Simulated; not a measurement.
# Charge state 0 of Na_Li in Li3As (P6_3/mmc), part 2 of 2

How does the lattice of Li3As (P6_3/mmc) respond to Na_Li at charge 0, and which states lie at the filling edge? The model is a cell of 72 host atoms with 1 Li taken out and 1 Na put in.

Plane-wave PAW DFT, LDA; relaxation and single points of a defect supercell.

So far: Starting point; Relaxation, LDA.

**3. Single point on the relaxed structure**

Level of this step: plane-wave PAW DFT, LDA; single point of a neutral defect supercell on the structure relaxed with LDA.

The relaxed structure is kept and the sampling changed to a 2×2×2 shifted mesh. This run also reports how far each state near the gap is spread.

The sampling is now a 2×2×2 shifted mesh.

q0.point/input.yaml

```yaml
crystal:
  checkpoint: "../q0.relax.run"
  host: checkpoint
basis:
  ecutwfc: 420
  xc_grid: 2
hamiltonian:
  xc: lda
kpoints:
  mp_grid: { grid: [2, 2, 2], shift: [0.5, 0.5, 0.5] }
scf:
  occupations: { method: fermi_dirac, width: 0.01 }
  max_iter: 60
output:
  forces: true
  eigenvalues: true
  charged_corrections:
    epsilon: [7.4, 7.4, 7.57]
    static_epsilon: [11.5, 11.5, 11.92]
    defect_position: [0.555556, 0.444444, 0.414785]
  eigenstates: { localisation: true }
  populations: true
  band_densities: [{ bands: [v1, v1] }, { bands: [c1, c1] }]
  write_density: true
  write_potential: true
  volumetric_format: npy
checkpoint:
  write: "../q0.point.run"
  compress: false
  write_wavefunctions: false
  write_every: 100000
```

Run with:

```bash
$ dft run input.yaml --threads 4 --pin off --max-ram 6594MiB --backend cpu --events-out ev --progress --plain --runs-dir out
```

Numbers of over 12 decimals in the logs are rounded to 6 here.

Log:

```text
[...]
crystal.checkpoint: the structure is that of <dir>, a `relax` run, at its step 4: its result, under lda at a charge of 0 e; 72 atoms read, 0 with a starting moment; no density is read with it (checkpoint.read); crystal.structure_sha256 for this input is
[...]
Crystal: 72 atoms, lattice volume = 1073.616 Å³
Basis set: ecut = 420 eV, 20953 PW (Γ), exchange–correlation on 180×180×108 points (8 copies of the dense FFT grid, shifted against one another)
Bands: 291, of which v1, the nominal top of the filled ones, is band 219 counted from 1 (218 counted from 0)
Symmetry: 1 space group operations
[...]
k-points: 4 of 8 (time reversal used)
[...]
SCF iter   1: F=—  HF=-98134.537579 eV  |F-HF|=—  |Δ(HF+E_count)|=         —  Δρ=5.83e-3  dr2=1.29e-1  ethr=1.77e-3  ⟨swp⟩=6.5  Hψ=5286  notcnv=0  defer=150
[...]
SCF iter   8: F=-98134.255857 eV  HF=-98134.255857 eV  |F-HF|=8.40e-9  |Δ(HF+E_count)|=   5.31e-8  Δρ=6.58e-7  dr2=9.26e-9  ethr=2.28e-11  ⟨swp⟩=16.0  Hψ=9013  notcnv=0
SCF 1 converged in 8 iterations: F = -98134.255857 eV  dr2 = 9.26e-9
[...]
SCF converged after 8 iterations
Free energy (F): -98134.255857 eV
[...]
Internal energy: -98134.255857 eV  (E = F + TS)
E sigma→0 (E₀):  -98134.255857 eV
Fermi energy:    5.314640 eV
[...]
--- Forces (eV/Å), atoms counted from 1 ---
  atom   1  Li    -0.03219141     0.01556806    -0.00039118
  atom   2  Li     0.03149291    -0.01024426    -0.00238082
  [... 28 atoms left out ...]
  atom  31  As     0.03954445    -0.00904906    -0.00511267
  [... 1 atom left out ...]
  atom  33  Li    -0.03855757     0.00788424     0.00200152
  [... 2 atoms left out ...]
  atom  36  Li     0.00237252     0.00123765     0.00136454
  atom  37  Na     0.00364199    -0.00310140    -0.02260745
  [... 1 atom left out ...]
  atom  39  As     0.03032327    -0.01211007    -0.00124242
  atom  40  As    -0.03100929     0.01603780     0.03740098
  [... 16 atoms left out ...]
  atom  57  Li    -0.03437210     0.01518717     0.00009897
  [... 1 atom left out ...]
  atom  59  Li     0.00987313     0.00446419    -0.00019631
  [... 3 atoms left out ...]
  atom  63  As     0.02967569    -0.02100610     0.00149826
  [... 1 atom left out ...]
  atom  65  Li    -0.04036291     0.02094977    -0.00204460
  [... 7 atoms left out ...]
  max |Σ_I F_I| component: 1.21e-6 eV/Å
--- Band table (eV) ---
[...]
[... further k-points left out ...]
--- Löwdin populations: 72 sites ---
  site symbol       q [e]
     0     Li      2.3937
     1     Li      2.3935
  [... 28 atoms left out ...]
    30     As     16.5713
  [... 1 atom left out ...]
    32     Li      2.3943
  [... 2 atoms left out ...]
    35     Li      2.3956
    36     Na      8.4115
  [... 1 atom left out ...]
    38     As     16.5714
    39     As     16.5690
  [... 16 atoms left out ...]
    56     Li      2.3943
  [... 1 atom left out ...]
    58     Li      2.3962
  [... 3 atoms left out ...]
    62     As     16.5714
  [... 1 atom left out ...]
    64     Li      2.3943
  [... 7 atoms left out ...]
  spilling = 0.010273 (of n_electrons = 438.000000)
--- Band densities, each state counted as filled ---
  window                                       electrons  max residual (eV)  cut levels
  bands: [v1, v1]                               2.000000             2.5e-9           0
  bands: [c1, c1]                               2.000000             7.3e-5           0
```

The job ended after 2 min (4 threads of Arm Neoverse V1, shared host; peak memory 5 GiB; 7.7 min of CPU time).

The column dr2 measures how far the density is from self-consistency, as an energy; F and HF (Harris–Foulkes) agree once it is small.

Under LDA at a 2×2×2 shifted mesh the largest force component on this structure is 0.04 eV/Å.

From eigenstates.tsv, first k-point; energies on the run's zero. The participation number counts the atoms that a state is spread over, of 72; bands count from 0.

| spin | band | energy (eV) | occupation | participation | largest share on | share |
| --- | --- | --- | --- | --- | --- | --- |
| both | 213 | 3.788 | 2.00 | 35.1 | As40 | 0.10 |
| both | 214 | 3.871 | 2.00 | 43.4 | As40 | 0.06 |
| both | 215 | 4.093 | 2.00 | 40.0 | As7 | 0.05 |
| both | 216 | 4.104 | 2.00 | 38.1 | As31 | 0.05 |
| both | 217 | 4.126 | 2.00 | 37.8 | As47 | 0.05 |
| both | 218 | 4.394 | 2.00 | 40.6 | As15 | 0.04 |
| both | 219 | 6.207 | 0.00 | 68.0 | Li50 | 0.02 |
| both | 220 | 6.350 | 0.00 | 67.0 | Li2 | 0.02 |
| both | 221 | 6.409 | 0.00 | 60.8 | Li57 | 0.03 |
| both | 222 | 6.418 | 0.00 | 62.0 | Li66 | 0.03 |
| both | 223 | 6.825 | 0.00 | 55.3 | Li50 | 0.03 |

Under LDA at the first k-point of a 2×2×2 shifted mesh, the highest filled state is spread over 41 of 72 atoms, and the lowest empty one, 1.81 eV above it, is spread over 68 of 72 atoms.

Löwdin populations of the atoms near the centre, and their excess over far atoms of the same element, which can also hold differences between inequivalent host sites (the log counts sites from 0):

| atom | distance from the centre (Å) | electrons | excess |
| --- | --- | --- | --- |
| Na37 | 0.11 | 8.411 | - |
| Li36 | 2.43 | 2.396 | 0.000 |
| As40 | 2.75 | 16.569 | 0.007 |
| As63 | 2.81 | 16.571 | 0.010 |
| Li57 | 2.81 | 2.394 | -0.001 |
| As31 | 2.81 | 16.571 | 0.010 |
| Li65 | 2.81 | 2.394 | -0.001 |
| As39 | 2.82 | 16.571 | 0.010 |

Smooth density of the highest filled band in the ac plane at fractional y = 0.444, through the centre, with atoms of Li and As and Na within 0.45 Å of it.

Ten even steps from '0' (-0.28 × 1e-2 Å⁻³) to '9' (1.16 × 1e-2 Å⁻³), each cell a mean:
```
222222221222222222222222222222221222
222222222222222223322233222222222222
222234322343222245533454322234432333
322346643565322358842586422346743565
422359831596422369920597422359921586
422359931586422358843586322359931597
322346743465322245532354322346643565
222234432333222223322233222234422343
222222222222222222222222222222222222
222222221222222222221222222222221222
222222221222222222222222222222221222
222222222222222222222222222222222222
233322222222233322222222233322222222
444432222223344432222223344432222223
567643222223466543222223466543222223
578743222223577643222223577643222223
566643222223566543222223466543222223
344432222223344432222223344432222223
233322222222233322222222233322222222
222222221222222222221222222222221222
222222211222222222221222222222221222
```
Columns run along a (12.8 Å), rows up along c (7.6 Å). Atoms in or near the plane, at fractional coordinates: Li at (0.22, 0.08), Li at (0.22, 0.41), As at (0.22, 0.75), Li at (0.56, 0.09), Na at (0.55, 0.43), As at (0.56, 0.78), Li at (0.89, 0.09), Li at (0.89, 0.41), As at (0.89, 0.75).

Smooth density of the lowest empty band in the ac plane at fractional y = 0.444, through the centre, with atoms of Li and As and Na within 0.45 Å of it.

Ten steps, logarithmic in the rise over the least value, from '0' (0.01 × 1e-3 Å⁻³) to '9' (3.82 × 1e-3 Å⁻³), each cell a mean:
```
999998656889999876568899999987656789
999987667899998876789999999887667899
999887678999888777889998888877778999
877777778998776667877777777777888898
655567865787654467744776555568865787
655578866777666666777998766678866787
877778888888888776689999888777888998
998877788999999887678999999887778999
999887667899999987656889999987667899
999987646889999988634678999987656889
999987645788999987555568899988755788
899988766788899887599757889988766788
889888765677888876488646788888765678
888887642466777765333246788887642567
788776430245677654310135677776421356
677664310235666654320134566664310245
677765420346677766531245667665421356
788877642567788877653466777777642567
889888766777888887766677888888766778
999998866788888887655788899988766788
999998755788998887546889999988755789
```
Columns run along a (12.8 Å), rows up along c (7.6 Å). Atoms in or near the plane, at fractional coordinates: Li at (0.22, 0.08), Li at (0.22, 0.41), As at (0.22, 0.75), Li at (0.56, 0.09), Na at (0.55, 0.43), As at (0.56, 0.78), Li at (0.89, 0.09), Li at (0.89, 0.41), As at (0.89, 0.75).

Electrostatic potential energy in the ac plane at fractional y = 0.444, through the centre, with atoms of Li and As and Na within 0.45 Å of it. With pseudopotentials it is smooth inside the atoms' cores, unlike the true potential.

Values in eV, 11 rows by 16 columns, each cell a mean:
```
  7   7   7   4   6   7   6   7   3   3   7   7   7   6   4   7
  7   7   3  -6  -2   7   6   5  -5  -5   4   6   7  -2  -6   2
  6   6  -4   7  -4   6   6   2   0   0   2   6   6  -4   7  -4
  7   7   0  -5  -4   6   6   6  -4  -4   6   6   7  -4  -5   0
  7   7   7   3   6   7   6   7   4   4   7   6   7   6   3   7
  7   7   5  -9   0   7   7   5 -13 -13   5   7   7   1  -9   5
  7   7   3 -20  -6   7   8   5 -17 -17   5   8   7  -5 -21   2
  6   6   6   0   4   7   6   6   1   1   6   6   6   4   0   6
  5   5   6   3   5   6   5   6   3   3   7   5   6   6   3   6
  7   7   3 -18  -3   7   7   6 -13 -14   6   7   7  -3 -18   3
  7   7   3 -15  -2   7   8   6  -7  -7   6   8   7  -1 -15   3
```
Columns run along a (12.8 Å; values clipped at the 3rd and 97th percentile), rows up along c (7.6 Å). Atoms in or near the plane, at fractional coordinates: Li at (0.22, 0.08), Li at (0.22, 0.41), As at (0.22, 0.75), Li at (0.56, 0.09), Na at (0.55, 0.43), As at (0.56, 0.78), Li at (0.89, 0.09), Li at (0.89, 0.41), As at (0.89, 0.75).

**4. A twin run**

The same structure is run with another model, to see what that does to the forces and levels; the change is named below.

q0.try1/input.yaml

```yaml
crystal:
  lattice:
    - [12.77308708, -8.0e-08, 0.0]
    - [-6.38654346, 11.06181793, 0.0]
    - [0.0, 0.0, 7.59847797]
  atoms:
    - { symbol: Li, position: [4.277e-05, 0.00012982, 0.25261102] }
    - { symbol: Li, position: [-0.00060434, 0.00024821, 0.75027469] }
[... 24 atom lines left out ...]
    - { symbol: Li, position: [0.43977813, 0.21261311, 0.58957581] }
[... 3 atom lines left out ...]
    - { symbol: As, position: [0.44128264, 0.21711129, 0.24971157] }
[... 1 atom line left out ...]
    - { symbol: Li, position: [0.33221535, 0.33274801, 0.23518769] }
[... 1 atom line left out ...]
    - { symbol: Li, position: [0.43920541, 0.56100362, 0.58892276] }
    - { symbol: Li, position: [0.5561662, 0.44467084, 0.09479214] }
    - { symbol: Na, position: [0.55451785, 0.44450542, 0.42897097] }
[... 1 atom line left out ...]
    - { symbol: As, position: [0.44152176, 0.55845075, 0.24914787] }
    - { symbol: As, position: [0.55563318, 0.44453119, 0.77611913] }
[... 16 atom lines left out ...]
    - { symbol: Li, position: [0.66740723, 0.3325765, 0.2398398] }
[... 1 atom line left out ...]
    - { symbol: Li, position: [0.78598986, 0.55980137, 0.58992376] }
[... 3 atom lines left out ...]
    - { symbol: As, position: [0.78267026, 0.55848546, 0.24979088] }
[... 1 atom line left out ...]
    - { symbol: Li, position: [0.66760533, 0.66793896, 0.23821757] }
[... 6 atom lines left out ...]
    - { symbol: As, position: [0.88902336, 0.77792152, 0.75035] }
  host:
    repeats: [3, 3, 1]
    atoms:
      - { symbol: Li, position: [0.0, 0.0, 0.25] }
      - { symbol: Li, position: [0.0, 0.0, 0.75] }
      # ... 6 more atoms of the perfect host
basis:
  ecutwfc: 420
  xc_grid: 4
hamiltonian:
  xc: pbe
kpoints:
  mp_grid: { grid: [1, 1, 1], shift: [0.25, 0.25, 0.25] }
scf:
  occupations: { method: fixed }
  max_iter: 60
output:
  forces: true
  eigenvalues: true
  charged_corrections:
    epsilon: [7.4, 7.4, 7.57]
    static_epsilon: [11.5, 11.5, 11.92]
    defect_position: [0.555556, 0.444444, 0.414785]
```

Log:

```text
[...]
Crystal: 72 atoms, lattice volume = 1073.616 Å³
Basis set: ecut = 420 eV, 20953 PW (Γ), exchange–correlation on 360×360×216 points (64 copies of the dense FFT grid, shifted against one another)
Bands: 291, of which v1, the nominal top of the filled ones, is band 219 counted from 1 (218 counted from 0)
Symmetry: 1 space group operations
[...]
k-points: 1
[...]
SCF iter   1: F=—  HF=-99796.297113 eV  |F-HF|=—  |Δ(HF+E_count)|=         —  Δρ=1.86e-3  dr2=7.72e-2  ethr=1.77e-3  ⟨swp⟩=4.0  Hψ=899  notcnv=0  defer=68
[...]
SCF iter   3: F=—  HF=-99796.269782 eV  |F-HF|=—  |Δ(HF+E_count)|=   2.07e-3  Δρ=2.54e-4  dr2=8.27e-4  ethr=4.11e-6  ⟨swp⟩=2.0  Hψ=299  notcnv=0  defer=32
automatic band count: iteration 3 solves 253 bands in place of 291: the levels show a gap, and the empty bands left out lie too high to hold charge; the band table lists the bands solved (type scf.n_extra_bands for more)
SCF iter   4: F=—  HF=-99796.269760 eV  |F-HF|=—  |Δ(HF+E_count)|=   2.18e-5  Δρ=1.18e-4  dr2=1.68e-4  ethr=1.89e-7  ⟨swp⟩=2.0  Hψ=444  notcnv=0  defer=28
[...]
SCF iter   8: F=-99796.269666 eV  HF=-99796.269666 eV  |F-HF|=1.81e-8  |Δ(HF+E_count)|=   4.30e-8  Δρ=7.69e-7  dr2=1.24e-8  ethr=2.28e-11  ⟨swp⟩=15.0  Hψ=1399  notcnv=0
SCF 1 converged in 8 iterations: F = -99796.269666 eV  dr2 = 1.24e-8
[...]
SCF converged after 8 iterations
Free energy (F): -99796.269666 eV
[...]
Internal energy: -99796.269666 eV  (E = F + TS)
E sigma→0 (E₀):  -99796.269666 eV
Fermi energy:    4.610670 eV
[...]
--- Forces (eV/Å), atoms counted from 1 ---
  atom   1  Li    -0.00253969    -0.00140173     0.00220155
  atom   2  Li     0.00362016     0.00574308    -0.00034817
  [... 28 atoms left out ...]
  atom  31  As     0.01062299    -0.00843583    -0.00035541
  [... 1 atom left out ...]
  atom  33  Li    -0.00931579    -0.00515095    -0.01712714
  [... 2 atoms left out ...]
  atom  36  Li    -0.00079199    -0.00044063     0.01417936
  atom  37  Na     0.00205080    -0.00129530    -0.00921044
  [... 1 atom left out ...]
  atom  39  As     0.00123289     0.00572511     0.00170744
  atom  40  As    -0.00319280     0.00422517     0.03880951
  [... 16 atoms left out ...]
  atom  57  Li    -0.00558006    -0.00221837    -0.01533631
  [... 1 atom left out ...]
  atom  59  Li     0.00171672    -0.00069499    -0.00183980
  [... 3 atoms left out ...]
  atom  63  As     0.01611601     0.00480370     0.00378647
  [... 1 atom left out ...]
  atom  65  Li    -0.01486240     0.00173830    -0.01809881
  [... 7 atoms left out ...]
  max |Σ_I F_I| component: 2.89e-6 eV/Å
--- Band table (eV) ---
[...]
```

It took 26 s on 4 threads; peak memory 2.6 GiB; 99 s of CPU time.

The change under test: basis.xc_grid = 4 (was 2) and hamiltonian.xc = "pbe" (was "lda"). Keys that steer the run, such as step limits, occupations and the start, can differ too, as the input shows.

With another functional, other potentials or another cell content the total energies don't compare. The largest force component is 0.039 eV/Å, against 0.015 at the end of the first run.

From the caveats of place-levels on the LDA run of this state at a 2×2×2 shifted mesh, each cut to its opening words:

- charge 0: the far atoms show a dipole or second moment of the defect's charge, for which the correction takes or leaves out 0.058 eV: further moments aren't read, and [...]

**5. Summary of results**

```json
{
  "charge": "0",
  "total moment": "none, the run has no spin polarisation",
  "energy gained in the first finished relaxation of this state as set up": "1.10 eV, from the randomly displaced start",
  "largest displacement from the ideal sites": "0.19 Å",
  "neighbours of Na37": "Li 2.54, As 2.64, Li 2.84, Li 2.84, Li 2.84, As 2.86, As 2.86, Li 2.87, Li 2.87, As 2.87, Li 2.87 Å",
  "move of Na37 off its site": "0.10 Å",
  "highest filled state at the first k-point": "spread over 41 of 72 atoms",
  "lowest empty state at the first k-point": "1.81 eV above it, spread over 68 of 72 atoms"
}
```

**Reading.** At charge 0 the cell relaxes by 1.10 eV from its start (a figure that depends in part on that start) in its first finished relaxation; after the last one (LDA) atoms stand up to 0.19 Å from the ideal sites; at the first k-point the highest filled state is spread over 41 of 72 atoms and the lowest empty one lies 1.81 eV above it. place-levels (LDA) holds charge 0 at 0 μB, and puts (+1/0) at 0.00 eV (with band filling) and (0/−1) at 0.48 eV (with band filling) above the valence top, with a gap of 0.48 eV. The energy fell by 1.102 eV from the randomly displaced start; against the sites as typed, As40 ends farthest off, by 0.19 Å, once the mean shift is taken out. Keep in mind: the images are only 7.6 Å apart; LDA makes the gap too small and tends to spread out bound carriers.

[Logs are printed without paths, hosts, clocks, repeated set-up lines and the standing remarks that a program may print on its own settings, such as how far it seeks lower states.]

[Hosts, paths, dates, database ids (printed as entryN), source tags and the programs' standing remarks are cut or masked in the printed files.]

[A defect's name tells the site on which it was built; relaxed atoms can leave that site.]

[For some hosts the program warned that the k-mesh of the response run may be too coarse for force constants and the static dielectric constant; such warnings are not shown here.]
